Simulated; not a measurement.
# Levels of theory for the phonons of HBr (Fmmm), part 3 of 3

Which level is worth its cost for the vibrations of HBr (Fmmm)?

DFT PBEsol, scalar-relativistic, plane waves, PAW (the session's first sound run).

So far. Step 14 (Relaxation at the next level, cutoff 420 eV, level …): The volume is 22.98 Å³/atom, -7.3 % against the base level. Step 15 (Phonons at this level, cutoff 420 eV, level PBE+D3(BJ) …): The highest optical mode at the zone centre (no LO-TO term) is -1007.2 cm⁻¹, -22.0 cm⁻¹ against the base run, at a volume -7.3 % from the base. Acoustic zeros apart, the lowest mode solved is imaginary, 2366.7i cm⁻¹, so the energy falls along it.

The database entry behind the starting cell is an old determination (1933), so it need not match the best structure at ambient conditions.

### 16. Side by side

Times are for 4 threads of Arm Neoverse V2, shared host. The series side by side:

| no. | level | highest optical mode at the zone centre (no LO-TO term) (cm⁻¹) | volume per atom (Å³) | lowest optical zone-centre mode (cm⁻¹) | time | memory (GiB) |
| --- | --- | --- | --- | --- | --- | --- |
| 1 | PBEsol, PAW | -985.2 | 24.78 | -2184 | 4.6 min | 2.9 |
| 2 | LDA, PAW | -985.5 | 19.93 | -2074 | 50 s | 0.84 |
| 3 | PBE, PAW | -993.1 | 31.73 | -2372 | 7.5 min | 4.0 |
| 4 | BLYP, NC | -1001 | 74.97 | -2558 | 11 min | 6.5 |
| 5 | PBE, NC | -995 | 31.86 | -2355 | 20 min | 5.6 |
| 6 | PBE+D3(BJ), PAW | -1007 | 22.98 | -2359 | 57 s | 0.92 |

The runs together. The phonon density of states by wavenumber; read off at these points; values in 1/cm⁻¹/cell:

| wavenumber (cm⁻¹) | PBEsol, PAW | LDA, PAW | PBE, PAW | BLYP, NC | PBE, NC | PBE+D3(BJ), PAW |
| --- | --- | --- | --- | --- | --- | --- |
| -2000.0 | 2.7e-4 | 3.8e-4 | 1.4e-4 | 1.3e-4 | 1.5e-4 | 1.3e-4 |
| -1750.0 | 1.2e-4 | 1.6e-4 | 9.0e-5 | 1.0e-4 | 9.0e-5 | 1.1e-4 |
| -1500.0 | 1.1e-4 | 1.5e-4 | 9.0e-5 | 1.0e-4 | 9.0e-5 | 1.1e-4 |
| -1250.0 | 1.3e-4 | 1.6e-4 | 1.0e-4 | 1.1e-4 | 1.0e-4 | 1.5e-4 |
| -1000.0 | 0.00282 | 0.003 | 0.00284 | 0.00287 | 0.00292 | 0.00371 |
| -750.0 | 0.00181 | 0.00184 | 0.00178 | 0.00173 | 0.00176 | 0.00171 |
| -500.0 | 0.00121 | 0.00124 | 0.0014 | 0.00320 | 0.00136 | 0.00117 |
| -250.0 | 0.00580 | 0.00145 | 0.00311 | 0.00248 | 0.00322 | 0.00552 |
| -125.0 | 0.00831 | 0.0112 | 0.0064 | 0.00539 | 0.00637 | 0.00848 |
| 0.0 | 0.0101 | 0.00704 | 0.0102 | 0.0100 | 0.0102 | 0.00729 |
| 75.0 | 0.00571 | 0.0139 | 0.00479 | 0.00402 | 0.00475 | 0.0106 |
| 250.0 | 0.00232 | 0.00328 | 0.00174 | 0.00146 | 0.00177 | 0.00230 |
| 500.0 | 0.00326 | 0.00216 | 0.00353 | 0.00322 | 0.00346 | 0.00325 |
| 750.0 | 8.0e-5 | 1.0e-4 | 7.0e-5 | 8.0e-5 | 7.0e-5 | 9.0e-5 |
| 1000.0 | 8.5e-5 | 1.1e-4 | 7.0e-5 | 7.0e-5 | 7.0e-5 | 9.0e-5 |
| 1250.0 | 1.2e-4 | 1.4e-4 | 7.0e-5 | 7.0e-5 | 7.0e-5 | 1.2e-4 |
| 1500.0 | 1.5e-4 | 2.4e-4 | 8.0e-5 | 8.0e-5 | 8.5e-5 | 1.3e-4 |
| 1750.0 | 7.6e-4 | 6.7e-4 | 0.00111 | 6.1e-4 | 0.00113 | 0.00133 |
| 2000.0 | 0.00102 | 4.4e-4 | 6.0e-4 | 3.6e-4 | 6.0e-4 | 9.9e-4 |
| 2250.0 | 4.2e-4 | - | 8.0e-4 | 3.5e-4 | 8.4e-4 | - |

The runs together, line Br. Partial phonon density of states, Br against wavenumber; read off at these points; values in 1/cm⁻¹/cell:

| wavenumber (cm⁻¹) | PBEsol, PAW | LDA, PAW | PBE, PAW | BLYP, NC | PBE, NC | PBE+D3(BJ), PAW |
| --- | --- | --- | --- | --- | --- | --- |
| -2000.0 | 0 | 0 | 0 | 0 | 0 | 9.9e-6 |
| -1800.0 | 3.5e-7 | 1.9e-7 | 0 | 0 | 0 | 0 |
| -1600.0 | 0 | 0 | 0 | 0 | 0 | 0 |
| -1400.0 | 0 | 0 | 0 | 0 | 0 | 0 |
| -1200.0 | 0 | 0 | 0 | 0 | 0 | 0 |
| -1000.0 | 3.3e-5 | 3.9e-5 | 3.7e-5 | 4.3e-5 | 4.1e-5 | 5.3e-5 |
| -800.0 | 2.9e-5 | 5.0e-5 | 3.5e-5 | 4.6e-5 | 3.5e-5 | 3.1e-5 |
| -600.0 | 7.0e-5 | 2.7e-5 | 6.5e-5 | 4.7e-5 | 7.2e-5 | 1.1e-4 |
| -400.0 | 2.5e-4 | 5.2e-5 | 3.9e-4 | 2.3e-4 | 3.3e-4 | 3.8e-4 |
| -200.0 | 0.00669 | 0.00246 | 0.00489 | 0.00682 | 0.00510 | 0.00606 |
| -149.0 | 0.00829 | 0.00859 | 0.00666 | 0.00814 | 0.00654 | 0.00647 |
| -120.5 | 0.00676 | 0.00926 | 0.00611 | 0.00660 | 0.00574 | 0.00553 |
| 0.0 | 0.00884 | 0.00710 | 0.00938 | 0.00976 | 0.00951 | 0.00679 |
| 50.2 | 0.0114 | 0.0134 | 0.00915 | 0.00702 | 0.00936 | 0.0114 |
| 200.0 | 0.00121 | 0.00216 | 0.00125 | 0.00116 | 0.00126 | 9.9e-4 |
| 400.0 | 3.0e-5 | 5.3e-5 | 9.1e-5 | 2.6e-5 | 8.3e-5 | 2.7e-5 |
| 600.0 | 0 | 1.0e-5 | 1.0e-5 | 0 | 1.0e-5 | 7.9e-6 |
| 800.0 | 0 | 1.0e-5 | 1.0e-5 | 0 | 1.0e-5 | 0 |
| 1000.0 | 0 | 0 | 0 | 0 | 0 | 0 |
| 1200.0 | 0 | 0 | 0 | 0 | 0 | 0 |
| 1400.0 | 4.5e-6 | 1.0e-5 | 0 | 0 | 0 | 1.0e-5 |
| 1600.0 | 1.0e-5 | 2.9e-6 | 0 | 6.8e-6 | 0 | 7.9e-6 |
| 1800.0 | 1.0e-5 | 2.1e-5 | 1.5e-6 | 5.2e-6 | 1.0e-5 | 1.1e-5 |
| 2000.0 | 3.1e-5 | 9.9e-6 | 1.1e-5 | 2.7e-5 | 1.0e-5 | 4.5e-5 |
| 2200.0 | 4.9e-5 | - | 1.7e-5 | 0 | 1.7e-5 | 4.0e-5 |

### 17. The ladder

All rungs together, with their cost.

Cost is the CPU time of the rung's last relaxation and its phonon run, which differ in method or in what they compute, so the costs are not like for like. Ladder, by row:

| level | volume (Å³/atom) | gap on mesh (eV) | highest optical mode at Γ (cm⁻¹) | lowest solved mode, acoustic zeros apart (cm⁻¹) | highest frequency (cm⁻¹) | zero-point energy (eV/cell) | mean ε∞ | core-minutes |
| --- | --- | --- | --- | --- | --- | --- | --- | --- |
| PBEsol, PAW | 24.78 | 1.418 | -985.2 | -2187 | 2252 | – | 7.537 | 18.3 |
| LDA, PAW | 19.93 | 0.884 | -985.5 | -2092 | 2005 | – | 8.662 | 3.6 |
| PBE, PAW | 31.73 | 1.516 | -993.1 | -2372 | 2522 | – | 6.76 | 30 |
| BLYP, NC | 74.97 | 1.382 | -1000 | -2558 | 3039 | – | 2.837 | 48.3 |
| PBE, NC | 31.86 | 1.518 | -995 | -2355 | 2496 | – | 6.621 | 74.5 |
| PBE+D3(BJ), PAW | 22.98 | 1.143 | -1007 | -2367 | 2231 | – | 8.638 | 4.1 |

### 18. What came out

| Property | Result |
| --- | --- |
| highest optical mode at the zone centre (no LO-TO term), PBEsol, PAW | -985 cm⁻¹ |
| highest optical mode at the zone centre (no LO-TO term), LDA, PAW | -986 cm⁻¹ |
| highest optical mode at the zone centre (no LO-TO term), PBE, PAW | -993 cm⁻¹ |
| highest optical mode at the zone centre (no LO-TO term), BLYP, NC | -1001 cm⁻¹ |
| highest optical mode at the zone centre (no LO-TO term), PBE, NC | -995 cm⁻¹ |
| highest optical mode at the zone centre (no LO-TO term), PBE+D3(BJ), PAW | -1007 cm⁻¹ |

In words: Across the rungs the highest optical mode at the zone centre (no LO-TO term) spans -1007 cm⁻¹ (PBE+D3(BJ), PAW) to -985 cm⁻¹ (PBEsol, PAW), a spread of 2.2 % of the base value, while the cell spans 19.93 (LDA, PAW) to 74.97 Å³/atom (BLYP, NC). The structure has imaginary modes at every level. The phonon runs cost from 3.2 min (LDA, PAW) to 73 min (PBE, NC) of CPU time. The rungs differ in method, mesh or in what they compute (field response, Raman tensors), so these times are not like for like. The lowest optical mode at Γ spans -2558 cm⁻¹ (BLYP, NC) to -2074 cm⁻¹ (LDA, PAW) (negative means imaginary). With the field response the log warns that the k mesh is coarse for the force constants too, so the frequencies may not be converged. The relaxed cell left the space group of the starting entry, even within 0.1 Å, so it may not be the phase that the entry, or a measurement on it, describes. In at least one run the field response is not settled by the k meshes in reach, so its dielectric tensor, Born charges and longitudinal modes are rough. In the phonons the program treats the change of the C6 weights of the dispersion term with coordination only in part. These are harmonic frequencies at zero temperature: anharmonic shifts, linewidths and thermal expansion are left out.

[Hosts, paths, dates, database ids (printed as entryN), source tags and the programs' standing remarks are cut or masked in the printed files.]
